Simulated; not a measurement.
# Ru_Al (0) in a 64-atom cell of AlH3 (R-3c), part 3 of 3

One charge state (0) of a substitutional impurity in AlH3 (R-3c), run in a cell of 64 host atoms with 1 Al taken out and 1 Ru put in.

Plane-wave PAW DFT, PBEsol and r2SCAN; relaxation and single points of a defect supercell.

So far. Step 3 (Single point on the relaxed structure): Under PBEsol at the first k-point of a 2×2×2 shifted mesh, the highest filled state is spin down, spread over 3 of 64 atoms, and the lowest empty one, 0.65 eV above it, is spin down, spread over 4 of 64 atoms.

**3. Single point on the relaxed structure (continued)**

Level of this step: plane-wave PAW DFT, PBEsol; single point of a neutral defect supercell on the structure relaxed with PBEsol.

Electrostatic potential energy in the ac plane at fractional y = 0.500, through the centre, with atoms of H and Al and Ru within 0.45 Å of it. With pseudopotentials it is smooth inside the atoms' cores, unlike the true potential.

Ten even steps from '_' (-27 eV) to '@' (7 eV), each cell a mean:
```
**++==**%%@@@@@@@@@@%%++==**++--**%%@@@@@@@@@@%%++==
====--**%%@@@@@@@@@@@@%%++==----**%%@@@@@@@@@@@@##++
**++++##%%@@@@@@@@@@@@@@%%##++++##%%@@@@@@@@@@@@@@%%
%%####%%@@@@@@@@@@@@@@@@@@@@%%####%%@@@@@@@@@@@@@@@@
@@##==##@@@@@@@@@@@@@@@@@@@@@@**==##@@@@@@@@@@@@@@@@
@@%%****@@@@@@@@@@##%%@@@@@@@@%%++**@@@@@@@@####@@@@
@@@@@@%%@@@@@@@@@@==..##@@@@@@@@@@%%@@@@@@@@**==##@@
@@@@@@@@@@@@@@@@@@##--**@@@@@@@@@@@@@@@@@@@@%%####%%
%%@@@@@@@@@@@@@@@@%%##**##@@@@@@@@@@@@@@@@@@%%##**##
++##@@@@@@@@@@@@@@%%==..::++%%@@@@@@@@@@@@@@##++====
====##@@@@@@@@@@@@%%::______::##%%%%@@@@@@@@%%====++
##==++%%@@@@@@@@@@%%==________--##%%@@@@@@@@%%**==**
**++==**%%@@@@@@@@@@##..________**%%@@@@@@@@@@%%++==
====--**%%@@@@@@@@@@@@**..______==%%@@@@@@@@@@@@##++
**++++##%%@@@@@@@@@@@@@@##==::::**%%@@@@@@@@@@@@@@%%
@@%%##%%@@@@@@@@@@@@@@@@@@%%##**##@@@@@@@@@@@@@@@@@@
@@%%++++%%@@@@@@@@@@@@@@@@@@%%--++%%@@@@@@@@@@@@@@@@
@@@@##==##@@@@@@%%**##@@@@@@@@++..##@@@@@@@@%%##%%@@
@@@@@@%%%%@@@@@@@@++--%%@@@@@@@@##%%@@@@@@@@%%====%%
@@@@@@@@@@@@@@@@@@%%**##@@@@@@@@@@@@@@@@@@@@@@##++##
%%@@@@@@@@@@@@@@@@%%##**##%%@@@@@@@@@@@@@@@@%%##**##
++%%@@@@@@@@@@@@@@##++--==++##@@@@@@@@@@@@@@##++====
====##@@@@@@@@@@@@##====++====##@@@@@@@@@@@@##====++
##==++%%@@@@@@@@@@%%**==**##====%%@@@@@@@@@@%%**==**
```
Columns run along a (9.3 Å; values clipped at the 3rd and 97th percentile), rows up along c (9.3 Å). Atoms in or near the plane, at fractional coordinates: H at (0.13, 0.29), H at (0.10, 0.80), Al at (0.00, 0.00), H at (0.37, 0.21), Al at (0.00, 0.50), H at (0.38, 0.70), H at (0.62, 0.28), H at (0.64, 0.80), Al at (0.50, 0.00), H at (0.90, 0.20), Ru at (0.51, 0.49), H at (0.87, 0.71).

**4. Single point on the relaxed structure, r2SCAN**

r2SCAN on the same structure is run to see how far the result rests on the functional, though not on the errors that semilocal functionals share; the sampling changes too, to the zone centre alone, so differences hold both changes. This run also reports how far each state near the gap is spread, and the spin density at the nuclei.

The sampling is now the zone centre alone.

File q0_M1.r2scan/input.yaml:

```yaml
crystal:
  checkpoint: "../q0_M1.relax.run"
  host: checkpoint
basis:
  ecutwfc: 500
  xc_grid: 2
hamiltonian:
  xc: r2scan
kpoints:
  mp_grid: { grid: [1, 1, 1] }
magnetization:
  spin_polarized: true
  initial_magnetization: 1
  spin_locking: { lock_magnetization: hard }
scf:
  occupations: { method: fermi_dirac, width: 0.01 }
  max_iter: 100
output:
  forces: true
  eigenvalues: true
  charged_corrections:
    epsilon: [4.97, 4.97, 5.17]
    static_epsilon: [11.61, 11.61, 14.44]
    defect_position: [0.5, 0.5, 0.5]
  eigenstates: { localisation: true }
  populations: true
  efg: {}
checkpoint:
  write: "../q0_M1.r2scan.run"
  compress: false
  write_wavefunctions: false
  write_every: 100000
```

On the command line:

```sh
$ dft run input.yaml --threads 2 --pin off --max-ram 3768MiB --backend cpu --events-out ev --progress --plain --runs-dir out
```

Numbers of over 12 decimals in the logs are rounded to 6 here.

What it wrote:

```text
[...]
Warning: This run holds its total moment fixed (magnetization.spin_locking.lock_magnetization: hard) and mixes its density by anderson or broyden (scf.mixing.algorithm, typed or taken by auto). [...]
[...]
Crystal: 64 atoms, lattice volume = 513.518 Å³
Basis set: ecut = 500 eV, 12953 PW (Γ), exchange–correlation on 144×144×144 points (8 copies of the dense FFT grid, shifted against one another)
Bands: 119, of which v1, the nominal top of the filled ones, is band 55 counted from 1 (54 counted from 0)
Symmetry: 1 space group operations
[...]
k-points: 1
[...]
Starting moments: Σ|m| = 1 μB on 1 of 64 sites
[...]
atom  58  Ru V_zz =   -17.397783   η = 0.3936   by run symmetry: allowed
[...]
--- Band table (eV) ---
[...]
--- Löwdin populations: 64 sites ---
  site symbol       q [e]    m [muB]
     0     Al      2.2103    -0.0004
     1     Al      2.1892     0.0033
[...]
12      H      1.1999    -0.0040
[...]
22      H      1.1400     0.0256
  [... 1 atom left out ...]
    24     Al      2.2026    -0.0003
[...]
27      H      1.1896    -0.0053
[...]
32     Al      2.2425    -0.0030
  [... 4 atoms left out ...]
    37      H      1.1673    -0.0076
    38      H      1.2322     0.0185
  [... 3 atoms left out ...]
    42      H      1.1590     0.0405
  [... 12 atoms left out ...]
    55      H      1.1791    -0.0061
  [... 1 atom left out ...]
    57     Ru     15.5680     0.8104
  [... 6 atoms left out ...]
  spilling = 0.008265 (of n_electrons = 109.000000)
[key lines of the parts left out:]
SCF converged after 14 iterations
Magnetization: 1.0000 μB (55.0000 up, 54.0000 down)
Free energy (F): -14763.028052 eV
Fermi energy:    2.822728 (↑ 3.437688, ↓ 2.822728) eV
```

The job ended after 62 s (2 threads of Arm Neoverse V2, shared host; peak memory 1.2 GiB; 2 min of CPU time).

Under r2SCAN at the zone centre alone the largest force component on this structure is 0.27 eV/Å, so it isn't at rest in these settings.

Under r2SCAN at the zone centre alone, the highest filled state is spin down, spread over 3 of 64 atoms, and the lowest empty one, 1.26 eV above it, is spin down, spread over 4 of 64 atoms.

The largest moments in the atoms' spheres: Ru58 0.40, H43 0.02, H39 0.02, H23 0.01, H20 0.01, H11 0.01 μB.

Isotropic hyperfine couplings from the contact spin densities (Fermi contact term with core polarisation, no dipolar part), the largest:

| atom | isotope | distance from the centre (Å) | contact spin density (e/Å³) | A (MHz) |
| --- | --- | --- | --- | --- |
| Ru58 | 101Ru | 0.12 | -1.94 | 66.3 |
| H39 | 1H | 3.09 | 0.0696 | 46.1 |
| H43 | 1H | 1.67 | 0.0440 | 29.1 |
| Al17 | 27Al | 3.14 | 0.146 | 25.3 |
| Al41 | 27Al | 3.20 | 0.142 | 24.5 |

**5. What came out**

| Quantity | Value |
| --- | --- |
| charge | 0 |
| total moment | 1.00 μB, locked in the input |
| energy gained in the first finished relaxation of this state as set up | 1.82 eV, from the randomly displaced start |
| largest displacement from the ideal sites (PBEsol) | 0.39 Å |
| neighbours of Ru58 (PBEsol) | H 1.68, H 1.68, H 1.69, H 1.69, H 1.70, H 1.71 Å |
| move of Ru58 off its site | 0.13 Å |
| highest filled state at the first k-point (PBEsol, 2×2×2 shifted mesh) | spin down, spread over 3 of 64 atoms |
| lowest empty state at the first k-point (PBEsol, 2×2×2 shifted mesh) | 0.65 eV above it, spin down, spread over 4 of 64 atoms |
| highest filled state at the first k-point (r2SCAN, zone centre alone) | spin down, spread over 3 of 64 atoms |
| lowest empty state at the first k-point (r2SCAN, zone centre alone) | 1.26 eV above it, spin down, spread over 4 of 64 atoms |

In words: At charge 0 the cell relaxes by 1.82 eV from its start (a figure that depends in part on that start) in its first finished relaxation; after the last one (PBEsol) atoms stand up to 0.39 Å from the ideal sites; at the first k-point (PBEsol, 2×2×2 shifted mesh) the highest filled state is spread over 3 of 64 atoms and the lowest empty one lies 0.65 eV above it. The energy fell by 1.819 eV from the randomly displaced start; against the sites as typed, H43 ends farthest off, by 0.39 Å, once the mean shift is taken out. Under PBEsol at a 2×2×2 shifted mesh the largest force component on this structure is 0.17 eV/Å, so it isn't at rest in these settings. What this leaves open (PBEsol results): the images are only 8.7 Å apart; PBEsol makes the gap too small and tends to spread out bound carriers; spin–orbit coupling, which can matter with heavy atoms, is left out; force components of up to 0.17 eV/Å remain in a run at the final settings.

[Logs are printed without paths, hosts, clocks, repeated set-up lines and the standing remarks that a program may print on its own settings, such as how far it seeks lower states.]

[Hosts, paths, dates, database ids (printed as entryN), source tags and the programs' standing remarks are cut or masked in the printed files.]

[A defect's name tells the site on which it was built; relaxed atoms can leave that site.]

[For some hosts the program warned that the k-mesh of the response run may be too coarse for force constants and the static dielectric constant; such warnings are not shown here.]
